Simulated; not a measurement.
# CaF2 (Fluorite, Fm-3m): modes against uniaxial strain along [001], part 3 of 3

Wanted: the shifts of the zone-centre modes of CaF2 (Fluorite, Fm-3m) with strain.

DFT LDA, scalar-relativistic, plane waves, PAW; PAW set soft_1.

So far, highest optical mode at the zone centre (no LO-TO term) (cm⁻¹): step 4 (modes at rest) 339; step 6 (strain 4 %) 342.

### 8. Zone-centre modes of the member: uniaxial strain of -4 % along [001]

The zone-centre modes follow for uniaxial strain of -4 % along [001], with the response to a field.

The input, input.yaml:

```yaml
crystal:
  lattice:
    - [0.0, 2.6895633774, 2.5562581616]
    - [2.6895633774, 0.0, 2.5562581616]
    - [2.6895633774, 2.6895633774, 0.0]
  atoms:
    - { symbol: F, position: [0.25, 0.25, 0.25] }
    - { symbol: F, position: [0.75, 0.75, 0.75] }
    - { symbol: Ca, position: [0.0, 0.0, 0.0] }
kpoints:
  mp_grid: { grid: [8, 8, 8] }
hamiltonian:
  xc: lda
  pseudopotentials: { kind: paw, paw: { folder: soft_1 }, xc_functional: pbe }
scf:
  occupations: { method: fixed }
output:
  eigenvalues: true
phonons:
  method: dfpt
  dielectric: true
  rigid_motions: translations
```

On the command line:

```
$ dft run input.yaml --threads 4 --pin off --max-ram 10240MiB --backend cpu --events-out ev --progress --plain --runs-dir out
```

Numbers of over 12 decimals in the logs are rounded to 6 here.

The program printed:

```text
[...]
Crystal: 3 atoms, lattice volume = 36.983 Å³
Basis set: ecut = 420 eV, 733 PW (Γ), exchange–correlation on 54×54×54 points (8 copies of the dense FFT grid, shifted against one another)
Bands: 16, of which v1, the nominal top of the filled ones, is band 12 counted from 1 (11 counted from 0)
Symmetry: 16 space group operations
k-points: 260 of 512 (irreducible under 1 space group operation, time reversal used)
[...]
optical modes at Γ + LO–TO along q̂ = [1.0000, 0.0000, 0.0000]:
      ω (cm⁻¹)  modes    IR ((D/Å)²/amu)
[...]
optical modes at Γ + LO–TO along q̂ = [0.0000, 1.0000, 0.0000]:
      ω (cm⁻¹)  modes    IR ((D/Å)²/amu)
[...]
optical modes at Γ + LO–TO along q̂ = [0.0000, 0.0000, 1.0000]:
      ω (cm⁻¹)  modes    IR ((D/Å)²/amu)
        293.21      2            13.8359
        333.18      2             0.0000
        384.46      1             0.0000
        489.08      1             6.3819
[key lines of the parts left out:]
SCF converged after 9 iterations
Free energy (F): -3366.634102 eV
Fermi energy:    4.130339 eV
```

Run time: 57 s. Hardware: 4 threads of Intel Xeon at 2.50GHz (Skylake/Cascade Lake), shared host; peak memory 0.82 GiB.

Numbers from this step:

| Item | Value |
| --- | --- |
| sum-rule residual before enforcement | 3.02e-5 eV/Å² |
| miss of the charge sum rule | 1.92e-5 e |
| highest optical mode at the zone centre (no LO-TO term) | 384.5 cm⁻¹ |
| lowest optical zone-centre mode | 286.8 cm⁻¹ |
| mean high-frequency dielectric constant | 2.386 |
| largest Born charge (third of the trace) | 2.387 e |
| mean static dielectric constant | 6.972 |
| top of the zone-centre spectrum with the field | 501.7 cm⁻¹ |

Without the LO-TO term. Patterns of degenerate modes are one choice out of their space. Modes at Γ, with each element's share of the kinetic energy:

```csv
mode,frequency (cm⁻¹),symmetry,F %,Ca %
1,0.0,acoustic,49,51
2,0.0,acoustic,49,51
3,0.0,acoustic,49,51
4,286.8,A2u,51,49
5,293.2,Eu,51,49
6,293.2,Eu,51,49
7,333.2,Eg,100,0
8,333.2,Eg,100,0
9,384.5,B1g,100,0
```

Displacements in mode 4 (286.8 cm⁻¹), the largest set to 1:
```
F1   0.00  0.00 -1.00
F2   0.00  0.00 -1.00
Ca3  0.00  0.00  0.95
```

Displacements in mode 7 (333.2 cm⁻¹), the largest set to 1:
```
F1  -1.00  0.09  0.00
F2   1.00 -0.09  0.00
Ca3  0.00  0.00  0.00
```

Transverse modes. Infrared lines, with heights relative to the strongest:

```csv
position (cm⁻¹),label,relative intensity
287,A2u,46
293,Eu,100
333,Eg,0.0
384,B1g,0.0
```

Without the LO-TO term the lowest optical mode is real, 287 cm⁻¹, and the highest lies at 384.5 cm⁻¹.

For the highest optical mode at the zone centre (no LO-TO term), step 4 gave 339 cm⁻¹; this run, with strain -4 %, gives 384 cm⁻¹ (+13 %).

### 9. All members side by side

The members are set side by side, also those not shown above.

Stress is positive in compression; energies are extrapolated to zero smearing, and E0 is that at rest; the axis is the direction of the strain; the edges not held and the atoms are relaxed in each cell. State of the crystal along the series:

```csv
strain (%),stress along the axis (GPa),free strain along [100] (%),free strain along [010] (%),E - E0 (meV/atom),gap on mesh (eV),ε∞ along the axis,"ε∞ across the axis, mean",ε0 along the axis,"ε0 across the axis, mean","largest Born charge in size, a third of the trace (e)","top mode with the field, highest of q along x, y and z (cm⁻¹)"
-4,6.641,1.006,1.006,10.41,7.216,2.345,2.407,6.82,7.047,2.386,501.7
-3,4.905,0.7453,0.7453,5.804,7.275,2.351,2.397,6.911,7.091,2.385,498.1
-2,3.224,0.4895,0.4895,2.579,7.321,2.357,2.388,7.015,7.142,2.383,494.4
-1,1.59,0.2394,0.2394,0.6575,7.356,2.363,2.378,7.135,7.202,2.382,490.7
0,-0.008845,0,0,0,7.379,2.37,2.37,7.272,7.272,2.38,486.8
1,-1.564,-0.2406,-0.2406,0.6632,7.318,2.376,2.361,7.425,7.348,2.379,485.7
2,-3.091,-0.4717,-0.4717,2.481,7.248,2.383,2.353,7.6,7.435,2.378,484.5
3,-4.592,-0.6958,-0.6958,5.47,7.17,2.39,2.345,7.797,7.532,2.377,483
4,-6.071,-0.9124,-0.9124,9.581,7.084,2.397,2.337,8.021,7.64,2.376,481.3
```

Without the LO-TO term; optical modes are counted from below at rest and tracked from member to member by their patterns, and modes that stay within 0.3 cm⁻¹ of each other stand once; labels, where given, are those at rest, then, where named, those of the strained cell; the edges not held and the atoms are relaxed in each cell. Optical modes along the series:

```csv
strain (%),optical mode 1 T1u to Eu pair part (cm⁻¹),optical mode 2 T1u to A2u single part (cm⁻¹),optical mode 3 T2g single part (cm⁻¹),optical mode 4 T2g to Eg pair part (cm⁻¹)
-4,293.2,286.8,384.5,333.2
-3,289.6,285.1,372.4,334.9
-2,285.9,283.1,360.8,336.5
-1,282,280.7,349.7,337.8
0,277.9,277.9,338.8,338.8
1,273.7,274.8,328.3,339.8
2,269.4,271.3,318,340.6
3,264.9,267.4,307.9,341.2
4,260.4,263.1,297.9,341.7
```

Value and slope at zero strain of a cubic (a lower polynomial where under five rows exist) through the rows within 2 % of rest. Slopes at rest:

```csv
mode,frequency (cm⁻¹),shift per percent of strain (cm⁻¹),shift per GPa of compressive stress (cm⁻¹)
optical mode 1 T1u to Eu pair part,277.9,-4.13,2.62
optical mode 2 T1u to A2u single part,277.9,-2.95,1.87
optical mode 3 T2g single part,338.8,-10.68,6.78
optical mode 4 T2g to Eg pair part,338.8,1.01,-0.64
```

### 10. What came out

| Quantity | Value |
| --- | --- |
| members | 9 |
| highest optical mode at the zone centre (no LO-TO term), at rest | 338.8 cm⁻¹ |
| Young’s modulus along [001] | 158 GPa |
| optical mode 1 T1u to Eu pair part, shift per percent | -4.13 cm⁻¹ |
| optical mode 2 T1u to A2u single part, shift per percent | -2.95 cm⁻¹ |
| optical mode 3 T2g single part, shift per percent | -10.68 cm⁻¹ |
| optical mode 4 T2g to Eg pair part, shift per percent | 1.01 cm⁻¹ |

What this shows: The stress changes by 1.58 GPa for each percent, a Young’s modulus of 158 GPa along [001]. For each percent the free edge responds with -0.24 %. The strain lowers the symmetry: the level at 338.8 cm⁻¹ splits, into 384.5 and 333.2 cm⁻¹ at -4 %. The fastest shift in the table of slopes is -10.7 cm⁻¹ for each percent (optical mode 3 T2g single part), or 6.8 cm⁻¹ for each GPa of compressive stress. For small strain, the measured shift of a line that Raman or infrared light can see, divided by its slope, estimates the stress, if the state of stress is of this kind. For infrared-active modes these slopes hold for the transverse lines; longitudinal ones carry the field and shift otherwise. These are harmonic frequencies at zero temperature: anharmonic shifts, linewidths and thermal expansion are left out. The PAW files were made for PBE; the program adapts parts of them to the functional of the run, but their partial waves stay those of PBE, an approximation that was not tested in this session. Only the zone centre was solved, so an instability at another wavevector cannot show here.

[Logs are printed without paths, hosts, clocks, repeated set-up lines and the standing remarks that a program may print on its own settings, such as how far it seeks lower states.]

[Hosts, paths, dates, database ids (printed as entryN), source tags and the programs' standing remarks are cut or masked in the printed files.]
